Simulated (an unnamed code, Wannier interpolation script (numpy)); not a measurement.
# LiHg: cost and accuracy of the Hall conductivities

Aim: repeat the whole chain for LiHg with tighter settings, and see what each step buys.

Main program and level: unnamed code; PBE, plane waves, spinors with spin–orbit coupling; Wannier interpolation.

The database entry behind the starting cell differs from later determinations by our own check (0.1 to 0.3 % short, probably kX units), so it need not match the best structure at ambient conditions.

### Step 1. Starting point

The structure is cubic, space group Pm-3m (No. 221). The conventional cell has a = 3.287 Å, b = 3.287 Å, c = 3.287 Å, α = 90.00°, β = 90.00°, γ = 90.00°. Li has 8 Hg at 2.85 Å nearest. Nearest to Hg lie 8 Li at 2.85 Å. Farther neighbours are not listed.

The cell is taken from the Crystallography Open Database. 

### Step 2. Self-consistent run, the unnamed code

A spin Hall current needs spin–orbit coupling here, so the states are spinors from the start. The run fixes the density and the energy scale for the windows of the Wannier step. A path through the zone is solved too, as a test for the model.

Contents of input.yaml:

```yaml
crystal:
  lattice:
    - [3.287, 0.0, 0.0]
    - [0.0, 3.287, 0.0]
    - [0.0, 0.0, 3.287]
  atoms:
    - { symbol: Li, position: [0.0, 0.0, 0.0] }
    - { symbol: Hg, position: [0.5, 0.5, 0.5] }
kpoints:
  mp_grid: { grid: [5, 5, 5] }
  band_path:
    path:
      - [0.0, 0.0, 0.0]
      - [0.0, 0.5, 0.0]
      - [0.5, 0.5, 0.0]
      - [0.0, 0.0, 0.0]
      - [0.5, 0.5, 0.5]
      - [0.0, 0.5, 0.0]
    npoints: 15
scf:
  occupations: { method: fermi_dirac, width: 0.05 }
  n_extra_bands: 15
  max_iter: 120
hamiltonian:
  xc: pbe
magnetization:
  noncollinear: true
  spin_orbit: true
output:
  write_bands: true
  eigenvalues: true
checkpoint:
  write: ck
```

Started as:

```
dft run input.yaml --threads 4 --pin off --max-ram 9216MiB --backend cpu --events-out ev --progress --plain --runs-dir out
```

Numbers of over 12 decimals in the logs are rounded to 6 here.

Log:

```text
scf.n_extra_bands = 15 over 23 filled bands (N_el = 23.0): the run solves 38 bands
Engine: dft, x86_64-unknown-linux-gnu
Pseudopotentials: kind: paw_fr
Pseudopotential: Li, paw_fr, valence charge 3, recommended cutoff 420 eV (normal), Li.paw#standard-fr
Pseudopotential: Hg, paw_fr, valence charge 20, recommended cutoff 420 eV (normal), Hg.paw#standard-fr
Functional definition: PBE
[...]
k-point 0: bands = [... 19 lower, 4.6743, 5.2831, 5.2831, 15.5747, 15.5747, 16.7188, 16.7188, 16.7188, ... 11 higher]
  k-point 1: bands = [... 19 lower, 4.6959, 5.1810, 5.1810, 13.4548, 13.4548, 16.8119, 16.8119, 17.5505, ... 11 higher]
  k-point 2: bands = [... 19 lower, 5.0793, 6.0078, 6.0078, 9.7430, 9.7430, 18.8551, 18.8551, 19.7738, ... 11 higher]
  k-point 9: bands = [... 19 lower, 5.1864, 9.7180, 9.7180, 12.9577, 12.9577, 13.8581, 13.8581, 14.5053, ... 11 higher]
[key lines of the parts left out:]
SCF converged after 7 iterations
Magnetization: |M| = 0.0000 μB,  M = (+0.0000, +0.0000, +0.0000) μB
Free energy (F): -14059.530488 eV
Fermi energy:    10.852419 eV
```

Run time: 3.5 s. Hardware: 4 threads of Intel Xeon Platinum 8488C (Sapphire Rapids), shared host; peak memory 0.47 GiB; 8.4 s of CPU time.

Numbers from this step:

```
Fermi energy : 10.85 eV
```

The run, held to time reversal, converged; its Fermi energy lies at 10.85 eV on this program's zero.

### Step 3. Wannier functions

The dense sums are done on a tight-binding model made from this coarse mesh. The frozen window covers the Fermi energy, where the model has to be best; the outer window reaches high to give the trial orbitals states to project on.

Trial orbitals: Li 2s, Li 2p, Hg 6s, Hg 6p and Hg 5d (26 spinor functions). The windows are counted from the Fermi energy of the run before: outer to 36.5 eV above it, frozen to 2.0 eV.

input.yaml, the sections that differ from step 2:

```yaml
kpoints:
  mp_grid: { grid: [5, 5, 5] }
checkpoint:
  read: ck
output:
  wannier:
    kmesh: [4, 4, 4]
    projections:
      - { species: Li, l: s, shell: 2 }
      - { species: Li, l: p, shell: 2 }
      - { species: Hg, l: s, shell: 6 }
      - { species: Hg, l: p, shell: 6 }
      - { species: Hg, l: d, shell: 5 }
    seedname: w
    disentanglement:
      window: [2.6, 47.4]
      frozen_window: [2.6, 12.85]
      conv_tol: 1.0e-07
      mix: 1.0
    minimise: true
    conv_tol: 1.0e-05
    max_iter: 1500
    write_tb: true
# crystal, scf, hamiltonian, magnetization: as in step 2
```

Log:

```text
Li: the file doesn't list 2p, so it is added from the neutral free atom; the dataset's partial waves leave at most 2.1e-5 of an orbital's norm unspanned inside its sphere
Hg: the file doesn't list 6p, so it is added from the neutral free atom; the dataset's partial waves leave at most 1.8e-3 of an orbital's norm unspanned inside its sphere
[...]
Crystal: 2 atoms, lattice volume = 35.514 Å³
[...]
WARN: <dir> 4414 periodic images of 3694 elements of H(R) lie 4.88e-4 to 1.95e-3 Å beyond their element's nearest image, near the 9.77e-4 Å window within which an element is shared among its images; whether they share it moves the interpolated H(k) by 3.4e-2 eV (Frobenius norm, root mean square over the Brillouin zone); at the model's own mesh points H(k) does not change
[key lines of the parts left out:]
SCF converged after 2 iterations
Magnetization: |M| = 0.0000 μB,  M = (+0.0000, +0.0000, +0.0000) μB
Free energy (F): -14059.530488 eV
Fermi energy:    10.852415 eV
```

Run time: 6.7 s. Hardware: 4 threads; peak memory 0.58 GiB; 19 s of CPU time.

Read from the output:

- gauge-invariant spread: 19.43 Å²
- total spread: 24.97 Å²
- line searches of the spread: 66
- subspace iterations: 50
- mean miss of frozen states between mesh points: 0.02744 eV

The run warns that some states missed the solver's threshold; the test on the path below shows whether that reached the model.

### Step 4. Berry-phase sums

The spin Berry curvature peaks sharply where spin–orbit coupling splits states near the Fermi energy, so the sum is repeated on finer meshes, and a temperature smooths the occupation step.

A script picks the subspace from the projections, lowers the spread by a short descent, and takes spin and orbital operators from the orthonormalised projections. Pairs of states closer than 0.02 eV are damped in the spin and orbital sums (the key broadening serves the optics alone). Meshes are rounded to multiples of the Wannier mesh, and the results are averaged over the point group, which imposes its zeros and equalities. The tops of the windows are set anew from the energies on the Wannier mesh. 

Contents of berry.in:

```
seed = w
model = projections
fermi_energy = 10.85242
temperature = 100
threads = 4
electrons = 13
meshes = 28 28 28  64 64 64  96 96 96
reduce_mesh = true
outer_window = 2.6 46.12
frozen_window = 2.6 12.85
subspace_iterations = 15
spread_steps = 150
start = atomic
broadening = 0.1
bands_file = bands.tsv
path = 0 0 0  0 0.5 0  0.5 0.5 0  0 0 0  0.5 0.5 0.5  0 0.5 0
check_window = 1.5
```

Started as:

```
python berry.py berry.in
```

Log:

```text
Wannier interpolation of Berry-phase quantities

 bands 78, functions 26, k-points 64 (4 4 4), neighbours 6
 states in the outer window: 54 to 64; frozen: 12 to 16
 subspace: Omega_I = 19.5638 A^2 after 15 iterations; least singular value of the projections 8.71e-02; spread descent 42 steps; share on the trial orbitals 0.9803
 total spread 31.9571 A^2
   n      centre (A)                     spread (A^2)
   1    0.0000    0.0000    0.0000     1.5073
   2    0.0000    0.0000    0.0000     1.5073
   3    0.0000    0.0000    0.0000     1.2913
   4    0.0000    0.0000    0.0000     1.2913
   5    0.0000    0.0000    0.0000     1.2914
   6    0.0000    0.0000    0.0000     1.2914
[...]
sums are averaged over 96 operations of the point group (48 with time reversal)
 Fermi level of the model for 13 electrons at 100 K: 11.1799 eV (+327 meV from the typed one)

 bands on the path within 1.5 eV of the Fermi level: miss against the run's own, r.m.s. 130.1 meV, largest 357 meV (166 levels)
 model ready after 5 s

 anomalous Hall conductivity at the Fermi level (S/cm)
   mesh            T = 0: yz          zx          xy    |  T: yz          zx          xy       seconds   points summed
   28   28   28          0.0         0.0         0.0  |         0.0         0.0         0.0       6.6     21952
   64   64   64          0.0         0.0         0.0  |         0.0         0.0         0.0       3.3     10560
   96   96   96          0.0         0.0         0.0  |         0.0         0.0         0.0       8.6     29120
 mesh 28 28 28: spin Hall z:xy x:yz y:zx     300.0     300.0     300.0; orbital    -138.5    -138.5    -138.5; Nernst   0.000   0.000   0.000
 mesh 64 64 64: spin Hall z:xy x:yz y:zx     301.2     301.2     301.2; orbital    -138.9    -138.9    -138.9; Nernst   0.000   0.000   0.000
 mesh 96 96 96: spin Hall z:xy x:yz y:zx     303.0     303.0     303.0; orbital    -139.5    -139.5    -139.5; Nernst   0.000   0.000   0.000
 largest part removed by the averaging on the shifted mesh 28 28 28 (noise of model and mesh): ahc 0, shc 4, ohc 2

 at the Fermi level, T = 100 K: states below 13.001, density of states 0.565 /eV a cell
[...]
plasma energies xx yy zz (eV):    8.134    8.134    8.134
[...]
spin Hall conductivity ((hbar/e) S/cm); rows current, columns field
   x         0.0        0.0        0.0
             0.0        0.0      303.0
             0.0     -303.0        0.0
   y         0.0        0.0     -303.0
             0.0        0.0        0.0
           303.0        0.0        0.0
   z         0.0      303.0        0.0
          -303.0        0.0        0.0
             0.0        0.0        0.0
 orbital (atom-centred) Hall conductivity ((hbar/e) S/cm); rows current, columns field
   x         0.0        0.0        0.0
             0.0        0.0     -139.5
             0.0      139.5        0.0
   y         0.0        0.0      139.5
             0.0        0.0        0.0
          -139.5        0.0        0.0
   z         0.0     -139.5        0.0
           139.5        0.0        0.0
             0.0        0.0        0.0
[...]
done after 24 s
```

Wall time 24 s (4 threads); peak memory 0.23 GiB; 83 s of CPU time.

The model misses the run's bands near the Fermi energy by more than 50 meV r.m.s. or 400 meV, so its sums are not taken as properties.

This step gave:

```yaml
least_singular_value_of_the_projections: 0.08709
miss_along_the_path_near_the_fermi_energy_r_m_s: 0.1301 eV
miss_along_the_path_near_the_fermi_energy_largest: 0.3568 eV
```

### Step 5. Self-consistent run, the unnamed code

The chain is run anew with the self-consistent mesh and the top of the frozen window raised together, so their effects aren't told apart.

input.yaml, the sections that differ from step 3:

```yaml
kpoints:
  mp_grid: { grid: [6, 6, 6] }
  band_path:
    path:
      - [0.0, 0.0, 0.0]
      - [0.0, 0.5, 0.0]
      - [0.5, 0.5, 0.0]
      - [0.0, 0.0, 0.0]
      - [0.5, 0.5, 0.5]
      - [0.0, 0.5, 0.0]
    npoints: 15
output:
  write_bands: true
  eigenvalues: true
checkpoint:
  write: ck
# crystal, scf, hamiltonian, magnetization: as in step 3
```

Started as:

```
dft run input.yaml --threads 4 --pin off --max-ram 9216MiB --backend cpu --events-out ev --progress --plain --runs-dir out
```

Log:

```text
[...]
Crystal: 2 atoms, lattice volume = 35.514 Å³
Basis set: ecut = 420 eV, 739 PW (Γ)
Bands: 38, of which v1, the nominal top of the filled ones, is band 23 counted from 1 (22 counted from 0)
Symmetry: 48 space group operations + 48 with time reversal
[...]
k-points: 20 of 216
Projection manifold: j_resolved (fully-relativistic pseudo-atomic orbitals)
[...]
k-point 0: bands = [... 19 lower, 4.6917, 5.3007, 5.3007, 15.5785, 15.5785, 16.7201, 16.7201, 16.7201, ... 11 higher]
  k-point 1: bands = [... 19 lower, 4.6882, 5.2237, 5.2237, 14.0842, 14.0842, 16.6024, 16.6024, 17.3040, ... 11 higher]
  k-point 2: bands = [... 19 lower, 5.1171, 5.3439, 5.3439, 10.9096, 10.9096, 18.0750, 18.0750, 18.9091, ... 11 higher]
  k-point 19: bands = [... 19 lower, 5.3372, 12.3919, 12.3919, 12.5193, 12.5193, 14.1736, 14.1736, 14.1736, ... 11 higher]
[key lines of the parts left out:]
SCF converged after 7 iterations
Magnetization: |M| = 0.0000 μB,  M = (+0.0000, +0.0000, +0.0000) μB
Free energy (F): -14059.532086 eV
Fermi energy:    11.306092 eV
```

Wall time 2.3 s (4 threads); peak memory 0.47 GiB; 8.4 s of CPU time.

Read from the output:

```yaml
fermi_energy: 11.31 eV
```

The run, held to time reversal, converged; its Fermi energy lies at 11.31 eV on this program's zero.

Against the run before, the free energy moves by -0.80 meV an atom.

### Step 6. Wannier functions

The Wannier step is made anew for this run.

Trial orbitals: Li 2s, Li 2p, Hg 6s, Hg 6p and Hg 5d (26 spinor functions). The windows are counted from the Fermi energy of the run before: outer to 36.5 eV above it, frozen to 3.0 eV.

input.yaml, the sections that differ from step 5:

```yaml
kpoints:
  mp_grid: { grid: [6, 6, 6] }
checkpoint:
  read: ck
output:
  wannier:
    kmesh: [4, 4, 4]
    projections:
      - { species: Li, l: s, shell: 2 }
      - { species: Li, l: p, shell: 2 }
      - { species: Hg, l: s, shell: 6 }
      - { species: Hg, l: p, shell: 6 }
      - { species: Hg, l: d, shell: 5 }
    seedname: w
    disentanglement: { window: [2.61, 47.86], frozen_window: [2.61, 14.31] }
# crystal, scf, hamiltonian, magnetization: as in step 5
```

Log:

```text
[...]
Crystal: 2 atoms, lattice volume = 35.514 Å³
Basis set: ecut = 420 eV, 739 PW (Γ)
Bands: 38, of which v1, the nominal top of the filled ones, is band 23 counted from 1 (22 counted from 0)
Symmetry: 48 space group operations + 48 with time reversal
[...]
k-points: 20 of 216
Projection manifold: j_resolved (fully-relativistic pseudo-atomic orbitals)
[...]
k-point 0: bands = [... 19 lower, 4.6916, 5.3006, 5.3006, 15.5785, 15.5785, 16.7201, 16.7201, 16.7201, ... 11 higher]
  k-point 1: bands = [... 19 lower, 4.6881, 5.2237, 5.2237, 14.0842, 14.0842, 16.6024, 16.6024, 17.3040, ... 11 higher]
  k-point 2: bands = [... 19 lower, 5.1170, 5.3439, 5.3439, 10.9096, 10.9096, 18.0749, 18.0749, 18.9091, ... 11 higher]
  k-point 19: bands = [... 19 lower, 5.3371, 12.3919, 12.3919, 12.5193, 12.5193, 14.1736, 14.1736, 14.1736, ... 11 higher]
[key lines of the parts left out:]
SCF converged after 2 iterations
Magnetization: |M| = 0.0000 μB,  M = (+0.0000, +0.0000, +0.0000) μB
Free energy (F): -14059.532086 eV
Fermi energy:    11.306085 eV
```

Elapsed: 5.2 s, on 4 threads; peak memory 0.59 GiB.

The run warns that some states missed the solver's threshold; the test on the path below shows whether that reached the model.

The run wrote the overlaps, projections and energies for the next step.

### Step 7. Berry-phase sums

The script again builds its own model from the overlaps and sums it.

Edit berry.in of step 4 so:

```diff
@@ -2,3 +2,3 @@
 model = projections
-fermi_energy = 10.85242
+fermi_energy = 11.30609
 temperature = 100
@@ -8,4 +8,4 @@
 reduce_mesh = true
-outer_window = 2.6 46.12
-frozen_window = 2.6 12.85
+outer_window = 2.61 46.13
+frozen_window = 2.61 14.31
 subspace_iterations = 15
```

Started as:

```
python berry.py berry.in
```

Log:

```text
Wannier interpolation of Berry-phase quantities

 bands 78, functions 26, k-points 64 (4 4 4), neighbours 6
 states in the outer window: 54 to 64; frozen: 12 to 18
 subspace: Omega_I = 20.2479 A^2 after 15 iterations; least singular value of the projections 8.70e-02; spread descent 29 steps; share on the trial orbitals 0.9837
 total spread 32.8787 A^2
   n      centre (A)                     spread (A^2)
   1    0.0000    0.0000    0.0000     1.5874
   2    0.0000    0.0000    0.0000     1.5874
   3    0.0000    0.0000    0.0000     1.3409
   4    0.0000    0.0000    0.0000     1.3409
   5    0.0000    0.0000    0.0000     1.3410
   6    0.0000    0.0000    0.0000     1.3410
[...]
sums are averaged over 96 operations of the point group (48 with time reversal)
 Fermi level of the model for 13 electrons at 100 K: 11.0584 eV (-248 meV from the typed one)

 bands on the path within 1.5 eV of the Fermi level: miss against the run's own, r.m.s. 110.4 meV, largest 276 meV (168 levels)
 model ready after 5 s

 anomalous Hall conductivity at the Fermi level (S/cm)
   mesh            T = 0: yz          zx          xy    |  T: yz          zx          xy       seconds   points summed
   28   28   28          0.0         0.0         0.0  |         0.0         0.0         0.0       6.5     21952
   64   64   64          0.0         0.0         0.0  |         0.0         0.0         0.0       3.2     10560
   96   96   96          0.0         0.0         0.0  |         0.0         0.0         0.0       8.5     29120
 mesh 28 28 28: spin Hall z:xy x:yz y:zx     330.9     330.9     330.9; orbital     -61.5     -61.5     -61.5; Nernst   0.000   0.000   0.000
 mesh 64 64 64: spin Hall z:xy x:yz y:zx     332.0     332.0     332.0; orbital     -61.4     -61.4     -61.4; Nernst   0.000   0.000   0.000
 mesh 96 96 96: spin Hall z:xy x:yz y:zx     332.9     332.9     332.9; orbital     -61.7     -61.7     -61.7; Nernst   0.000   0.000   0.000
 largest part removed by the averaging on the shifted mesh 28 28 28 (noise of model and mesh): ahc 0, shc 5, ohc 4

 at the Fermi level, T = 100 K: states below 13.000, density of states 0.640 /eV a cell
[...]
plasma energies xx yy zz (eV):    7.811    7.811    7.811
[...]
spin Hall conductivity ((hbar/e) S/cm); rows current, columns field
   x         0.0        0.0        0.0
             0.0        0.0      332.9
             0.0     -332.9        0.0
   y         0.0        0.0     -332.9
             0.0        0.0        0.0
           332.9        0.0        0.0
   z         0.0      332.9        0.0
          -332.9        0.0        0.0
             0.0        0.0        0.0
 orbital (atom-centred) Hall conductivity ((hbar/e) S/cm); rows current, columns field
   x         0.0        0.0        0.0
             0.0        0.0      -61.7
             0.0       61.7        0.0
   y         0.0        0.0       61.7
             0.0        0.0        0.0
           -61.7        0.0        0.0
   z         0.0      -61.7        0.0
            61.7        0.0        0.0
             0.0        0.0        0.0
[...]
done after 23 s
```

Wall time 23 s (4 threads); peak memory 0.23 GiB.

The model misses the run's bands near the Fermi energy by more than 50 meV r.m.s. or 400 meV, so its sums are not taken as properties.

This step gave:

```yaml
least_singular_value_of_the_projections: 0.08698
miss_along_the_path_near_the_fermi_energy_r_m_s: 0.1104 eV
miss_along_the_path_near_the_fermi_energy_largest: 0.2759 eV
```

### Step 8. The state with spin–orbit coupling, the unnamed code

The chain is run anew with the self-consistent mesh, the Wannier mesh and the top of the frozen window raised together, so their effects aren't told apart.

input.yaml, the sections that differ from step 6:

```yaml
kpoints:
  mp_grid: { grid: [8, 8, 8] }
  band_path:
    path:
      - [0.0, 0.0, 0.0]
      - [0.0, 0.5, 0.0]
      - [0.5, 0.5, 0.0]
      - [0.0, 0.0, 0.0]
      - [0.5, 0.5, 0.5]
      - [0.0, 0.5, 0.0]
    npoints: 15
output:
  write_bands: true
  eigenvalues: true
checkpoint:
  write: ck
# crystal, scf, hamiltonian, magnetization: as in step 6
```

Started as:

```
dft run input.yaml --threads 4 --pin off --max-ram 9216MiB --backend cpu --events-out ev --progress --plain --runs-dir out
```

Log:

```text
[...]
Crystal: 2 atoms, lattice volume = 35.514 Å³
Basis set: ecut = 420 eV, 739 PW (Γ)
Bands: 38, of which v1, the nominal top of the filled ones, is band 23 counted from 1 (22 counted from 0)
Symmetry: 48 space group operations + 48 with time reversal
[...]
k-points: 35 of 512
Projection manifold: j_resolved (fully-relativistic pseudo-atomic orbitals)
[...]
k-point 0: bands = [... 19 lower, 4.6830, 5.2919, 5.2919, 15.5770, 15.5770, 16.7197, 16.7197, 16.7197, ... 11 higher]
  k-point 1: bands = [... 19 lower, 4.6749, 5.2450, 5.2450, 14.7917, 14.7917, 16.4281, 16.4281, 17.0518, ... 11 higher]
  k-point 2: bands = [... 19 lower, 4.8123, 5.1536, 5.1536, 12.4915, 12.4915, 17.2203, 17.2203, 17.9955, ... 11 higher]
  k-point 34: bands = [... 19 lower, 5.3284, 12.3860, 12.3860, 12.5149, 12.5149, 14.1695, 14.1695, 14.1695, ... 11 higher]
[key lines of the parts left out:]
SCF converged after 7 iterations
Magnetization: |M| = 0.0000 μB,  M = (+0.0000, +0.0000, +0.0000) μB
Free energy (F): -14059.556183 eV
Fermi energy:    11.062701 eV
```

Run time: 2.8 s. Hardware: 4 threads; peak memory 0.52 GiB.

Read from the output:

* Fermi energy: 11.06 eV

The run, held to time reversal, converged; its Fermi energy lies at 11.06 eV on this program's zero.

Against the run before, the free energy moves by -12 meV an atom.

[end of part 1 of 2]

[Logs and program files are shortened in this print: banners, set-up blocks, solver, clock and traceback lines can be left out without a mark of their own.]

[Logs are printed without paths, hosts, clocks, repeated set-up lines and the standing remarks that a program may print on its own settings, such as how far it seeks lower states.]

[Hosts, paths, dates, database ids (printed as entryN), source tags and the programs' standing remarks are cut or masked in the printed files.]

[Where a cell is said to come from a database of computed structures, the database is the Materials Project.]

[Lattice constants of own cells that a recipe calls measured were typed without a cited source.]
